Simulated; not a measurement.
# ZnS (F-43m): Ga_Zn, q = −1, part 2 of 2

One charge state (−1) of a substitutional impurity in ZnS (F-43m), run in a cell of 54 host atoms with 1 Zn taken out and 1 Ga put in.

Plane-wave PAW DFT, r2SCAN; relaxation and single points of a defect supercell at fixed charge in a uniform background.

So far: The structure; Relaxation, r2SCAN.

## 3. Levels and charges at this geometry

Level of this step: plane-wave PAW DFT, r2SCAN; single point of a charged defect supercell on the structure relaxed with r2SCAN; PAW set soft_1.

The relaxed structure is kept and the sampling changed to a 2×2×2 shifted mesh. This run also reports how far each state near the gap is spread.

The sampling is now a 2×2×2 shifted mesh.

The input, qm1.point/input.yaml:

```yaml
crystal:
  checkpoint: "../qm1.relax.run"
  host: checkpoint
total_charge: -1
basis:
  ecutwfc: 500
  xc_grid: 2
hamiltonian:
  xc: r2scan
  pseudopotentials: { kind: paw, paw: { folder: soft_1 } }
kpoints:
  mp_grid: { grid: [2, 2, 2], shift: [0.5, 0.5, 0.5] }
scf:
  occupations: { method: fermi_dirac, width: 0.01 }
  max_iter: 100
output:
  forces: true
  eigenvalues: true
  charged_corrections:
    epsilon: 6.09
    static_epsilon: 9.21
    defect_position: [0.666667, 0.333333, 0.666667]
  eigenstates: { localisation: true }
  populations: true
  band_densities: [{ bands: [v1, v1] }, { bands: [c1, c1] }]
  write_density: true
  write_potential: true
  volumetric_format: npy
checkpoint:
  read: "../qm1.relax.run"
  write: "../qm1.point.run"
  compress: false
  write_wavefunctions: false
  write_every: 100000
```

Started as:

```bash
dft run input.yaml --threads 4 --pin off --max-ram 15073MiB --backend cpu --events-out ev --progress --plain --runs-dir out
```

Numbers of over 12 decimals in the logs are rounded to 6 here.

What it wrote:

```text
[...]
crystal.checkpoint: the structure is that of <dir>, a `relax` run, at its step 11: its result, under r2scan at a charge of -1 e; 54 atoms read, 0 with a starting moment; crystal.structure_sha256 for this input is
[...]
Crystal: 54 atoms, lattice volume = 1057.178 Å³
Basis set: ecut = 500 eV, 26813 PW (Γ), exchange–correlation on 180×180×180 points (8 copies of the dense FFT grid, shifted against one another)
Bands: 298, of which v1, the nominal top of the filled ones, is band 244 counted from 1 (243 counted from 0)
Symmetry: 1 space group operations
[...]
k-points: 4 of 8 (time reversal used)
[...]
Stability of the state it starts from, as read at its close in the unpolarized treatment: not read negative (Ritz values of 1 − χ₀K, real part plus size of imaginary part, from 1.0 to 1.1, by its mixing steps under no symmetry)
[...]
SCF iter   9: F=-114757.710946 eV  HF=-114757.710946 eV  |F-HF|=4.45e-9  |Δ(HF+E_count)|=   2.38e-8  Δρ=1.18e-6  dr2=1.62e-8  dr2_τ=3.15e-10  ethr=2.05e-11  ⟨swp⟩=18.8  Hψ=12044  notcnv=0
SCF 1 converged in 9 iterations: F = -114757.710946 eV  dr2 = 1.62e-8
[...]
SCF converged after 9 iterations
Free energy (F): -114757.710946 eV
[...]
Internal energy: -114757.710946 eV  (E = F + TS)
E sigma→0 (E₀):  -114757.710946 eV
Fermi energy:    8.129794 eV
[...]
--- Forces (eV/Å), atoms counted from 1 ---
  atom   1  Zn     0.03555859     0.01591468     0.03559667
  atom   2  S      0.02228240    -0.00171342     0.02308810
  [... 19 atoms left out ...]
  atom  22  S     -0.03659920    -0.03656647    -0.03609266
  [... 1 atom left out ...]
  atom  24  S     -0.10358572    -0.10334388    -0.14949578
  [... 3 atoms left out ...]
  atom  28  S     -0.10394481    -0.14840486    -0.10386624
  atom  29  Zn     0.02798269     0.02860632     0.02806791
  [... 10 atoms left out ...]
  atom  40  S     -0.14917535    -0.10330684    -0.10365984
  atom  41  Zn     0.02847689     0.02755789     0.02822911
  [... 1 atom left out ...]
  atom  43  Zn     0.00262959     0.00172953     0.07658325
  [... 1 atom left out ...]
  atom  45  Zn     0.02835972     0.02864880     0.02773876
  [... 1 atom left out ...]
  atom  47  Ga     0.10687121     0.10715524     0.10690833
  [... 5 atoms left out ...]
  atom  53  Zn     0.00192266     0.07675978     0.00200807
  [... 1 atom left out ...]
  max |Σ_I F_I| component: 1.26e-3 eV/Å
--- Charged-cell corrections in eV (Makov–Payne, q = -1.000 e, ε = 6.090 of the electrons, 9.210 with the ions) ---
[...]
E_corr1          = +0.335193  (monopole, q²α_M/2εL)
  F Makov-Payne    = n/a  (the rows are of the electrons' constant alone; dft place-levels tells what screens the charge)
[...]
--- Band table (eV) ---
[...]
[... further k-points left out ...]
--- Löwdin populations: 54 sites ---
  site symbol       q [e]
     0     Zn     10.6777
     1      S      7.1385
  [... 19 atoms left out ...]
    21      S      7.0747
  [... 1 atom left out ...]
    23      S      6.9120
  [... 3 atoms left out ...]
    27      S      6.9121
    28     Zn     10.6844
  [... 10 atoms left out ...]
    39      S      6.9120
    40     Zn     10.6844
  [... 1 atom left out ...]
    42     Zn     10.6557
  [... 1 atom left out ...]
    44     Zn     10.6844
  [... 1 atom left out ...]
    46     Ga     13.3502
  [... 5 atoms left out ...]
    52     Zn     10.6557
  [... 1 atom left out ...]
  spilling = 0.010559 (of n_electrons = 488.000000)
--- Band densities, each state counted as filled ---
  window                                       electrons  max residual (eV)  cut levels
  bands: [v1, v1]                               2.000000             2.6e-9           0
  bands: [c1, c1]                               2.000000             1.3e-4           0
```

Elapsed: 2.8 min, on 4 threads of Arm Neoverse V2, shared host; peak memory 7.2 GiB; 11 min of CPU time.

Reading the cycles: dr2 is the Hartree energy of the density residual (eV), the measure of convergence; HF is the Harris–Foulkes estimate of the energy, which meets the free energy F at convergence.

Under r2SCAN at a 2×2×2 shifted mesh the largest force component on this structure is 0.15 eV/Å, so it isn't at rest in these settings.

From eigenstates.tsv, first k-point; energies on the run's zero. The participation number counts the atoms that a state is spread over, of 54; bands count from 0.

| spin | band | energy (eV) | occupation | participation | largest share on | share |
| --- | --- | --- | --- | --- | --- | --- |
| both | 238 | 5.133 | 2.00 | 39.6 | S40 | 0.05 |
| both | 239 | 5.133 | 2.00 | 39.6 | S24 | 0.05 |
| both | 240 | 5.239 | 2.00 | 7.5 | S22 | 0.34 |
| both | 241 | 5.535 | 2.00 | 39.8 | S22 | 0.05 |
| both | 242 | 5.535 | 2.00 | 39.8 | S22 | 0.05 |
| both | 243 | 7.121 | 2.00 | 6.7 | Ga47 | 0.33 |
| both | 244 | 8.827 | 0.00 | 51.3 | Zn3 | 0.03 |
| both | 245 | 9.383 | 0.00 | 42.0 | Ga47 | 0.08 |
| both | 246 | 9.597 | 0.00 | 48.1 | Zn21 | 0.04 |
| both | 247 | 9.722 | 0.00 | 40.7 | Zn43 | 0.06 |
| both | 248 | 9.722 | 0.00 | 40.7 | Zn53 | 0.05 |

Under r2SCAN at the first k-point of a 2×2×2 shifted mesh, the highest filled state is spread over 7 of 54 atoms, and the lowest empty one, 1.71 eV above it, is spread over 51 of 54 atoms.

Löwdin populations of the atoms near the centre, and their excess over far atoms of the same element, which can also hold differences between inequivalent host sites (the log counts sites from 0):

| atom | distance from the centre (Å) | electrons | excess |
| --- | --- | --- | --- |
| Ga47 | 1.33 | 13.350 | - |
| S22 | 2.14 | 7.075 | -0.066 |
| S24 | 2.53 | 6.912 | -0.228 |
| S28 | 2.53 | 6.912 | -0.228 |
| S40 | 2.54 | 6.912 | -0.228 |
| Zn29 | 3.71 | 10.684 | 0.006 |
| Zn41 | 3.72 | 10.684 | 0.006 |
| Zn45 | 3.72 | 10.684 | 0.006 |

Smooth density of the highest filled band in the ac plane at fractional y = 0.333, through the centre, with atoms of Zn and Ga within 0.45 Å of it.

Ten even steps from '_' (0.00 Å⁻³) to '@' (0.15 Å⁻³), each cell a mean:
```
__________________________________________....__________________
__________________________________....__________________________
________________________________..::::__________________________
__________________________________....____..----::..____________
__________________________________________::++####==::__________
__________________________________________::++##@@%%++::________
__________________________________________..::::**%%**--..______
::__________________________________________..::--==--::______..
....____________________________________________________________
________________________________________________________..______
______________________________________________________..::::..__
________________________________________________________....____
________________________________________________________________
________________________________________________________________
________________________________________________________________
..______________________________________________________________
________________________________________________________________
________________________________________________________________
________________________________________________________________
________________________________________________________________
________________________________________________________________
________________________________________________________________
________________________________________________________________
____________________..__________________..::____________________
```
Columns run along a (11.4 Å), rows up along c (11.4 Å). Atoms in or near the plane, at fractional coordinates: Zn at (0.00, 0.00), Zn at (0.00, 0.33), Zn at (0.00, 0.66), Zn at (0.33, 0.00), Zn at (0.33, 0.33), Zn at (0.35, 0.66), Zn at (0.67, 0.00), Zn at (0.66, 0.35), Ga at (0.72, 0.71).

Smooth density of the lowest empty band in the ac plane at fractional y = 0.333, through the centre, with atoms of Zn and Ga within 0.45 Å of it.

Ten even steps from '_' (0.18 × 1e-3 Å⁻³) to '@' (9.18 × 1e-3 Å⁻³), each cell a mean:
```
**--::::..____..::::++==....__________....----::..________....::
::----::__..::..__..::::::::..__________....::::..____..........
::----::____::--::____::--::....__________........____::--::....
..::::::..__..::::______..::....____________......____..::::..__
....::....______________........________..........______________
::::::::......______..........____________............__........
::----::........::......::......__________................::::::
##----::........::..====..........__________..........__..::::==
++--::::..__..__....::==::..........____________......______....
..::::..__..::::..__........____..::..________________________..
..::::..__..--==::____..::..______::::....______________________
____......__::--::______......______..::....____________________
______............____..........________........__..........____
________....::::::::::::::::::........__................::::....
......____..::----::::--==--::......::........::........::--....
**......______::--::%%++----..______....::##::....______..::..++
##::....________..::--++::::..__________..::::....________..::--
::::::..____....__..::------..__..::..____..::::..____....__..::
--====--..__..::..____::----....::====::..........____::--::....
..--====::..__....______..........::::::..__......______..::..__
..::--==--::....__________........________............__________
----------====--::......______..........::::::::::....::::::::::
--====------====--..........____....::::::::----::....::----::::
%%--==--::..::----::@@--....________....--@@--::::......::--::**
```
Columns run along a (11.4 Å), rows up along c (11.4 Å). Atoms in or near the plane, at fractional coordinates: Zn at (0.00, 0.00), Zn at (0.00, 0.33), Zn at (0.00, 0.66), Zn at (0.33, 0.00), Zn at (0.33, 0.33), Zn at (0.35, 0.66), Zn at (0.67, 0.00), Zn at (0.66, 0.35), Ga at (0.72, 0.71).

Valence density in the ac plane at fractional y = 0.333, through the centre, with atoms of Zn and Ga within 0.45 Å of it. It is the smooth field of the valence electrons, not physical close to the nuclei.

Ten steps, logarithmic in the rise over the least value, from '0' (0 e/Å³) to '9' (31 e/Å³), each cell a mean:
```
87311111147852111112487411111126
33211222112331112221123211122212
11101222211100011221111101122221
00000112211000001111111000012221
00000001111000000001112110001111
10000000111100000000124531000111
41000000134310000000014652100135
96200000148962100000001332111148
97311111126973111111000011111126
33211222212442112222100000111112
11101122221111112222210000112221
00000112221000001122210000011221
00000001111000000111110000001111
10000001111000000012210000000111
31000001245310000014663100000135
95200001269841000014897310000158
97311111137862111112476311111136
34211222112332112221112211222212
11111122211110012222110001122221
00000112211000001122100000012221
00000001111000000111100000001111
10000001111000000011210000000111
41000001255310000013552100000245
95200001379841000014897310000258
```
Columns run along a (11.4 Å), rows up along c (11.4 Å). Atoms in or near the plane, at fractional coordinates: Zn at (0.00, 0.00), Zn at (0.00, 0.33), Zn at (0.00, 0.66), Zn at (0.33, 0.00), Zn at (0.33, 0.33), Zn at (0.35, 0.66), Zn at (0.67, 0.00), Zn at (0.66, 0.35), Ga at (0.72, 0.71).

From the caveats of place-levels on the r2SCAN run of this state at a 2×2×2 shifted mesh, each cut to its opening words:

- charge −1: its alignment with the host at atomic sites is doubtful: the mean over the far sites moves by +0.0718 eV from their farther parts to their nearer, more than [...]

## 4. What came out

```
charge                                                                 : −1
total moment                                                           : none, the run has no spin polarisation
energy gained in the first finished relaxation of this state as set up : 1.26 eV, from the randomly displaced start
largest displacement from the ideal sites                              : 1.33 Å
neighbours of Ga47                                                     : S 2.48, S 2.48, S 2.48, Zn 2.85, Zn 2.85, Zn 2.85 Å
move of Ga47 off its site                                              : 1.33 Å
highest filled state at the first k-point                              : spread over 7 of 54 atoms
lowest empty state at the first k-point                                : 1.71 eV above it, spread over 51 of 54 atoms
```

**Reading.** At charge −1 the cell relaxes by 1.26 eV from its start (a figure that depends in part on that start) in its first finished relaxation; after the last one (r2SCAN) atoms stand up to 1.33 Å from the ideal sites; at the first k-point the highest filled state is spread over 7 of 54 atoms and the lowest empty one lies 1.71 eV above it. place-levels (r2SCAN) holds charge −1 at 0 μB, and puts (0/−1) at 2.63 eV (no change of the lowest state) above the valence top, with a gap of 2.70 eV. The energy fell by 1.255 eV from the randomly displaced start; against the sites as typed, Ga47 ends farthest off, by 1.33 Å, once the mean shift is taken out. Ga47 ends 1.33 Å from where it was put, so the defect's name tells the start alone. Against a neutral run at the same places, place-levels reads the difference in charge as narrow (1.38 Å where it is widest against the cell, wide from 1.62 Å); the carrier so read can be that of either run. What this leaves open: r2SCAN makes the gap too small and tends to spread out bound carriers; force components of up to 0.15 eV/Å remain in a run at the final settings.

[Logs are printed without paths, hosts, clocks, repeated set-up lines and the standing remarks that a program may print on its own settings, such as how far it seeks lower states.]

[Hosts, paths, dates, database ids (printed as entryN), source tags and the programs' standing remarks are cut or masked in the printed files.]

[A defect's name tells the site on which it was built; relaxed atoms can leave that site.]

[For some hosts the program warned that the k-mesh of the response run may be too coarse for force constants and the static dielectric constant; such warnings are not shown here.]
